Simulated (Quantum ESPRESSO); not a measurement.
# The (111) face of fcc Sr (6-atom slab): surface electronic structure, part 2 of 4

Wanted: the bands by layer, the work function or ionisation potential, and valence spectra of the (111) face of fcc Sr (6-atom slab).

Quantum ESPRESSO 7.5; DFT, PBEsol, plane waves, ultrasoft GBRV pseudopotentials, scalar-relativistic.

So far: The starting structure; Relaxation.

### 3. Self-consistent run

The self-consistent run comes first.

File scf.in:

```
&control
  calculation = 'scf'
  prefix = 'pes'
  outdir = './tmp'
  pseudo_dir = './pp'
  tprnfor = .true.
/
&system
  ibrav = 0
  nat = 6
  ntyp = 1
  ecutwfc = 40.0
  ecutrho = 200.0
  occupations = 'smearing'
  nbnd = 48
  smearing = 'fd'
  degauss = 0.00367
/
&electrons
  conv_thr = 3.6e-08
  mixing_beta = 0.3
  electron_maxstep = 120
  mixing_mode = 'local-TF'
/
ATOMIC_SPECIES
Sr 87.6200 sr_pbesol_v1.uspp.F.UPF
CELL_PARAMETERS angstrom
 4.302532440 0.000000000 0.000000000
 2.151266220 3.726100660 0.000000000
 0.000000000 0.000000000 30.565014080
ATOMIC_POSITIONS crystal
Sr 0.000000000 0.000000000 0.775954080
Sr 0.333333330 0.333333330 0.667888750
Sr 0.666666670 0.666666670 0.557467710
Sr 1.000000000 0.000000000 0.442532290
Sr 0.333333330 0.333333330 0.332111250
Sr 0.666666670 0.666666670 0.224045920
K_POINTS automatic
12 12 1 0 0 0
```

On the command line:

```console
$ OMP_NUM_THREADS=1 mpirun -n 4 pw.x -nk 4 -in scf.in > scf.out
```

Log:

```text
[banner, memory and clock lines left out]
Program PWSCF v.7.5 starts

          URL

     Message from routine setup:
     using ibrav=0 with symmetry is DISCOURAGED, use correct ibrav instead

     G-vector sticks info

     bravais-lattice index     =            0
     lattice parameter (alat)  =       8.1306  a.u.
     unit-cell volume          =    3306.7392 (a.u.)^3
     number of atoms/cell      =            6
     number of atomic types    =            1
     number of electrons       =        60.00
     number of Kohn-Sham states=           48
     kinetic-energy cutoff     =      40.0000  Ry
     charge density cutoff     =     200.0000  Ry
     scf convergence threshold =      3.6E-08
     mixing beta               =       0.3000
     number of iterations used =            8  local-TF  mixing
     Exchange-correlation= SLA  PW   PSX  PSC
                           (   1   4  10   8   0   0   0)

     celldm(1)=   8.130608  celldm(2)=   0.000000  celldm(3)=   0.000000
     celldm(4)=   0.000000  celldm(5)=   0.000000  celldm(6)=   0.000000

     crystal axes: (cart. coord. in units of alat)
               a(1) = (   1.000000   0.000000   0.000000 )
               a(2) = (   0.500000   0.866025   0.000000 )
               a(3) = (   0.000000   0.000000   7.103959 )

     reciprocal axes: (cart. coord. in units 2 pi/alat)
               b(1) = (  1.000000 -0.577351  0.000000 )
               b(2) = (  0.000000  1.154701  0.000000 )
               b(3) = (  0.000000  0.000000  0.140767 )

     PseudoPot. # 1 for Sr read from file:
     ./pp/sr_pbesol_v1.uspp.F.UPF
     Pseudo is Ultrasoft + core correction, Zval = 10.0
     Generated by new atomic code, or converted to UPF format
     Using radial grid of  883 points,  6 beta functions with:
                l(1) =   0
                l(2) =   0
                l(3) =   1
                l(4) =   1
                l(5) =   2
                l(6) =   2
     Q(r) pseudized with  6 coefficients,  rinner =    1.400   1.400   1.400
                                                       1.400   1.400

     atomic species   valence    mass     pseudopotential
     Sr               10.00    87.62000     Sr( 1.00)

     12 Sym. Ops., with inversion, found ( 6 have fractional translation)

   Cartesian axes

     site n.     atom                  positions (alat units)
         1        Sr     tau(   1) = (   0.0000000   0.0000000   5.5123460  )
         2        Sr     tau(   2) = (   0.5000000   0.2886750   4.7446543  )
         3        Sr     tau(   3) = (   1.0000000   0.5773500   3.9602278  )
         4        Sr     tau(   4) = (   1.0000000   0.0000000   3.1437312  )
         5        Sr     tau(   5) = (   0.5000000   0.2886750   2.3593047  )
         6        Sr     tau(   6) = (   1.0000000   0.5773500   1.5916130  )

     number of k points=    19  Fermi-Dirac smearing, width (Ry)=  0.0037
                       cart. coord. in units 2pi/alat
        k(    1) = (   0.0000000   0.0000000   0.0000000), wk =   0.0138889
        k(    2) = (   0.0000000   0.0962251   0.0000000), wk =   0.0833333
        k(    3) = (   0.0000000   0.1924502   0.0000000), wk =   0.0833333
        k(    4) = (   0.0000000   0.2886753   0.0000000), wk =   0.0833333
        k(    5) = (   0.0000000   0.3849004   0.0000000), wk =   0.0833333
        k(    6) = (   0.0000000   0.4811254   0.0000000), wk =   0.0833333
        k(    7) = (   0.0000000  -0.5773505   0.0000000), wk =   0.0416667
        k(    8) = (   0.0833333   0.1443376   0.0000000), wk =   0.0833333
        k(    9) = (   0.0833333   0.2405627   0.0000000), wk =   0.1666667
        k(   10) = (   0.0833333   0.3367878   0.0000000), wk =   0.1666667
        k(   11) = (   0.0833333   0.4330129   0.0000000), wk =   0.1666667
        k(   12) = (   0.0833333  -0.6254631   0.0000000), wk =   0.1666667
        k(   13) = (   0.1666667   0.2886753   0.0000000), wk =   0.0833333
        k(   14) = (   0.1666667   0.3849004   0.0000000), wk =   0.1666667
        k(   15) = (   0.1666667  -0.6735756   0.0000000), wk =   0.1666667
        k(   16) = (   0.1666667  -0.5773505   0.0000000), wk =   0.0833333
        k(   17) = (   0.2500000  -0.7216882   0.0000000), wk =   0.0833333
        k(   18) = (   0.2500000  -0.6254631   0.0000000), wk =   0.1666667
        k(   19) = (   0.3333333  -0.5773505   0.0000000), wk =   0.0277778

     Dense  grid:   157953 G-vectors     FFT dimensions: (  45,  45, 270)

     Smooth grid:   113153 G-vectors     FFT dimensions: (  36,  36, 240)

     Check: negative core charge=   -0.000001

     Initial potential from superposition of free atoms

     starting charge      59.8154, renormalised to      60.0000

     negative rho (up, down):  3.857E-01 0.000E+00
     Starting wfcs are   78 randomized atomic wfcs

     per-process dynamical memory:   166.5 Mb

     Self-consistent Calculation

     iteration #  1     ecut=    40.00 Ry     beta= 0.30
     Davidson diagonalization with overlap
     ethr =  1.00E-02,  avg # of iterations =  2.0

     negative rho (up, down):  3.865E-01 0.000E+00

     total energy              =    -420.35686899 Ry
     estimated scf accuracy    <       0.80489438 Ry

     iteration #  2     ecut=    40.00 Ry     beta= 0.30
     Davidson diagonalization with overlap
     ethr =  1.34E-03,  avg # of iterations =  1.0

     negative rho (up, down):  3.909E-01 0.000E+00

     total energy              =    -420.25613820 Ry
     estimated scf accuracy    <       0.55481670 Ry

     iteration #  3     ecut=    40.00 Ry     beta= 0.30
     Davidson diagonalization with overlap
     ethr =  9.25E-04,  avg # of iterations =  1.1

     negative rho (up, down):  3.922E-01 0.000E+00

     total energy              =    -420.29633281 Ry
     estimated scf accuracy    <       0.06836016 Ry

     iteration #  4     ecut=    40.00 Ry     beta= 0.30
     Davidson diagonalization with overlap
     ethr =  1.14E-04,  avg # of iterations =  2.1

     negative rho (up, down):  3.974E-01 0.000E+00

     total energy              =    -420.29834791 Ry
     estimated scf accuracy    <       0.08482689 Ry

     iteration #  5     ecut=    40.00 Ry     beta= 0.30
     Davidson diagonalization with overlap
     ethr =  1.14E-04,  avg # of iterations =  1.0

     negative rho (up, down):  3.998E-01 0.000E+00

     total energy              =    -420.29764656 Ry
     estimated scf accuracy    <       0.02582246 Ry

     iteration #  6     ecut=    40.00 Ry     beta= 0.30
     Davidson diagonalization with overlap
     ethr =  4.30E-05,  avg # of iterations =  4.1

     negative rho (up, down):  4.015E-01 0.000E+00

     total energy              =    -420.29825354 Ry
     estimated scf accuracy    <       0.00444368 Ry

     iteration #  7     ecut=    40.00 Ry     beta= 0.30
     Davidson diagonalization with overlap
     ethr =  7.41E-06,  avg # of iterations =  7.2

     negative rho (up, down):  4.016E-01 0.000E+00

     total energy              =    -420.29838188 Ry
     estimated scf accuracy    <       0.00272969 Ry

     iteration #  8     ecut=    40.00 Ry     beta= 0.30
     Davidson diagonalization with overlap
     ethr =  4.55E-06,  avg # of iterations =  1.1

     negative rho (up, down):  3.993E-01 0.000E+00

     total energy              =    -420.29832835 Ry
     estimated scf accuracy    <       0.00320976 Ry

     iteration #  9     ecut=    40.00 Ry     beta= 0.30
     Davidson diagonalization with overlap
     ethr =  4.55E-06,  avg # of iterations =  2.1

     negative rho (up, down):  4.000E-01 0.000E+00

     total energy              =    -420.29832836 Ry
     estimated scf accuracy    <       0.00193742 Ry

     iteration # 10     ecut=    40.00 Ry     beta= 0.30
     Davidson diagonalization with overlap
     ethr =  3.23E-06,  avg # of iterations =  1.7

     negative rho (up, down):  4.000E-01 0.000E+00

     total energy              =    -420.29832466 Ry
     estimated scf accuracy    <       0.00068154 Ry

     iteration # 11     ecut=    40.00 Ry     beta= 0.30
     Davidson diagonalization with overlap
     ethr =  1.14E-06,  avg # of iterations =  4.4

     negative rho (up, down):  4.001E-01 0.000E+00

     total energy              =    -420.29836606 Ry
     estimated scf accuracy    <       0.00011309 Ry

     iteration # 12     ecut=    40.00 Ry     beta= 0.30
     Davidson diagonalization with overlap
     ethr =  1.88E-07,  avg # of iterations =  1.2

     negative rho (up, down):  4.006E-01 0.000E+00

     total energy              =    -420.29838091 Ry
     estimated scf accuracy    <       0.00000547 Ry

     iteration # 13     ecut=    40.00 Ry     beta= 0.30
     Davidson diagonalization with overlap
     ethr =  9.12E-09,  avg # of iterations =  5.6

     negative rho (up, down):  4.005E-01 0.000E+00

     total energy              =    -420.29838270 Ry
     estimated scf accuracy    <       0.00000093 Ry

     iteration # 14     ecut=    40.00 Ry     beta= 0.30
     Davidson diagonalization with overlap
     ethr =  1.55E-09,  avg # of iterations =  2.2

     negative rho (up, down):  4.004E-01 0.000E+00

     total energy              =    -420.29838284 Ry
     estimated scf accuracy    <       0.00000027 Ry

     iteration # 15     ecut=    40.00 Ry     beta= 0.30
     Davidson diagonalization with overlap
     ethr =  4.48E-10,  avg # of iterations =  3.1

     negative rho (up, down):  4.004E-01 0.000E+00

     total energy              =    -420.29838289 Ry
     estimated scf accuracy    <       0.00000008 Ry

     iteration # 16     ecut=    40.00 Ry     beta= 0.30
     Davidson diagonalization with overlap
     ethr =  1.33E-10,  avg # of iterations =  2.5

     negative rho (up, down):  4.004E-01 0.000E+00

     End of self-consistent calculation

          k = 0.0000 0.0000 0.0000 ( 14127 PWs)   bands (ev):

   -34.2224 -34.2224 -33.9010 -33.8948 -33.8007 -33.8007 -16.2904 -16.2903
   -16.1131 -16.1131 -16.1131 -16.1131 -15.9819 -15.9093 -15.8270 -15.8270
   -15.8145 -15.8145 -15.8031 -15.7846 -15.7248 -15.7248 -15.7247 -15.7247
    -0.9516  -0.7296  -0.3088   0.2132   0.8338   1.3406   2.8054   2.9449
     3.2038   3.6772   4.0946   4.6737   4.7499   4.7499   4.7836   4.7840
     4.9255   4.9255   4.9296   4.9296   4.9513   5.0388   5.0389   5.1870

          k = 0.0000 0.0962 0.0000 ( 14101 PWs)   bands (ev):

   -34.2218 -34.2218 -33.9004 -33.8943 -33.8002 -33.8001 -16.2888 -16.2887
   -16.1227 -16.1227 -16.1153 -16.1153 -15.9787 -15.9091 -15.8356 -15.8297
   -15.8282 -15.8165 -15.7985 -15.7854 -15.7338 -15.7335 -15.7270 -15.7268
    -0.8542  -0.6338  -0.2157   0.3045   0.9239   1.4364   2.8099   2.9716
     3.2231   3.6701   4.0586   4.5350   4.5772   4.6222   4.7066   4.8005
     4.8289   4.8586   4.8760   4.9713   5.0056   5.0520   5.0935   5.1319

          k = 0.0000 0.1925 0.0000 ( 14072 PWs)   bands (ev):

   -34.2203 -34.2203 -33.8985 -33.8930 -33.7987 -33.7986 -16.2845 -16.2844
   -16.1489 -16.1489 -16.1215 -16.1215 -15.9700 -15.9109 -15.8606 -15.8526
   -15.8370 -15.8220 -15.7956 -15.7881 -15.7584 -15.7562 -15.7329 -15.7327
    -0.5696  -0.3547   0.0540   0.5668   1.1800   1.7063   2.8141   3.0403
[...]
k = 0.0000 0.2887 0.0000 ( 14128 PWs)   bands (ev):

[...]
k = 0.0000 0.3849 0.0000 ( 14128 PWs)   bands (ev):

[...]
k = 0.0000 0.4811 0.0000 ( 14152 PWs)   bands (ev):

[...]
k = 0.0000-0.5774 0.0000 ( 14162 PWs)   bands (ev):

[...]
k = 0.0833 0.1443 0.0000 ( 14087 PWs)   bands (ev):

[...]
k = 0.0833 0.2406 0.0000 ( 14099 PWs)   bands (ev):

[...]
k = 0.0833 0.3368 0.0000 ( 14124 PWs)   bands (ev):

[...]
k = 0.0833 0.4330 0.0000 ( 14148 PWs)   bands (ev):

[...]
k = 0.0833-0.6255 0.0000 ( 14157 PWs)   bands (ev):

[...]
k = 0.1667 0.2887 0.0000 ( 14110 PWs)   bands (ev):

[...]
k = 0.1667 0.3849 0.0000 ( 14127 PWs)   bands (ev):

[...]
k = 0.1667-0.6736 0.0000 ( 14139 PWs)   bands (ev):

[...]
k = 0.1667-0.5774 0.0000 ( 14112 PWs)   bands (ev):

[...]
k = 0.2500-0.7217 0.0000 ( 14126 PWs)   bands (ev):

[...]
k = 0.2500-0.6255 0.0000 ( 14126 PWs)   bands (ev):

[...]
2.9380   3.0258   3.1774   3.2271   3.3956   3.4416   3.4980   3.5563
     3.7873   4.0340   4.0668   5.1713   5.2158   5.3836   5.5779   5.6726

          k = 0.3333-0.5774 0.0000 ( 14088 PWs)   bands (ev):

   -34.2131 -34.2131 -33.8883 -33.8883 -33.7915 -33.7915 -16.2641 -16.2641
   -16.2129 -16.2129 -16.2093 -16.2093 -15.9396 -15.9392 -15.9392 -15.9148
   -15.8905 -15.8905 -15.8173 -15.8173 -15.8074 -15.8074 -15.7976 -15.7954
     2.3861   2.4440   2.4440   2.4464   2.5615   2.5615   2.7341   2.7341
     2.7526   2.9781   2.9781   3.1913   3.3255   3.4969   3.4969   3.6237
     3.6237   3.8523   3.8955   5.1710   5.1710   5.5080   5.6586   5.6586

     the Fermi energy is     2.6582 ev

!    total energy              =    -420.29838289 Ry
     estimated scf accuracy    <          5.6E-09 Ry
     smearing contrib. (-TS)   =      -0.00458929 Ry
     internal energy E=F+TS    =    -420.29379360 Ry

     The total energy is F=E-TS. E is the sum of the following terms:
     one-electron contribution =   -1040.23411354 Ry
     hartree contribution      =     520.40209387 Ry
     xc contribution           =    -107.93001722 Ry
     ewald contribution        =     207.46824329 Ry

     convergence has been achieved in  16 iterations

     negative rho (up, down):  4.004E-01 0.000E+00

     Forces acting on atoms (cartesian axes, Ry/au):

     atom    1 type  1   force =     0.00000000    0.00000000   -0.00001749
     atom    2 type  1   force =    -0.00000000    0.00000000   -0.00000858
     atom    3 type  1   force =     0.00000000   -0.00000000   -0.00378047
     atom    4 type  1   force =    -0.00000000   -0.00000000    0.00378047
     atom    5 type  1   force =     0.00000000    0.00000000    0.00000858
     atom    6 type  1   force =     0.00000000    0.00000000    0.00001749

     Total force =     0.005346     Total SCF correction =     0.000165

     XML data file, charge density, pseudopotentials, collected wavefunctions

                                        0.00s GPU  (     334 calls)
```

Wall time 88 s (4 MPI ranks of Intel Xeon Platinum 8488C (Sapphire Rapids), shared host); 5.8 min of CPU time.

### 4. Planar potential and vacuum level

pp.x writes the bare plus Hartree potential and average.x takes its planar mean, whose flat part in the vacuum is the vacuum level.

File pp.in:

```
&inputpp
  prefix = 'pes'
  outdir = './tmp'
  filplot = 'v.dat'
  plot_num = 11
/
```

File average.in:

```
1
v.dat
1.0
400
3
3.779
```

On the command line:

```console
$ OMP_NUM_THREADS=1 pp.x -in pp.in > pp.out
$ OMP_NUM_THREADS=1 average.x < average.in > average.out
```

Log:

```text
[banner, memory and clock lines left out]
Program POST-PROC v.7.5 starts

          URL

     ./tmp/pes.save/

     IMPORTANT: XC functional enforced from input :
     Exchange-correlation= PBESOL
                           (   1   4  10   8   0   0   0)
     Any further DFT definition will be discarded
     Please, verify this is what you really want

     G-vector sticks info

     Check: negative core charge=   -0.000001

     negative rho (up, down):  4.004E-01 0.000E+00

     Calling punch_plot, plot_num =  11
     Writing data to file  v.dat
     Message from routine chdens:
     namelist plot not found or invalid, exiting
```

The job ended after 3.8 s (1 MPI rank).

Numbers from this step:

* work function, upper face: 2.595 eV
* work function, lower face: 2.595 eV

From the Fermi level. Planar mean, electrostatic potential against z:

```csv
z (Å),"planar mean, electrostatic potential (eV)"
0,2.60
1,2.60
2,2.59
3,2.57
4,2.44
5,1.64
6,-2.38
7,-13.8
8,0.240
9,0.282
10,-13.7
11,-1.77
12,1.36
13,-6.81
14,-7.93
15,1.41
16,-0.335
17,-14.6
18,-0.875
19,1.17
20,-9.13
21,-5.53
22,1.34
23,-3.38
24,-12.1
25,0.201
26,2.15
27,2.53
28,2.59
29,2.59
30,2.60
```

[end of part 2 of 4]

[Logs are printed without paths, hosts, clocks, repeated set-up lines and the standing remarks that a program may print on its own settings, such as how far it seeks lower states.]

[Hosts, paths, dates, database ids (printed as entryN), source tags and the programs' standing remarks are cut or masked in the printed files.]

[Maps of the electrostatic potential energy from the unnamed code leave out the sawtooth potential of an applied field or a dipole correction, so their vacuum need not be flat; work functions include it.]
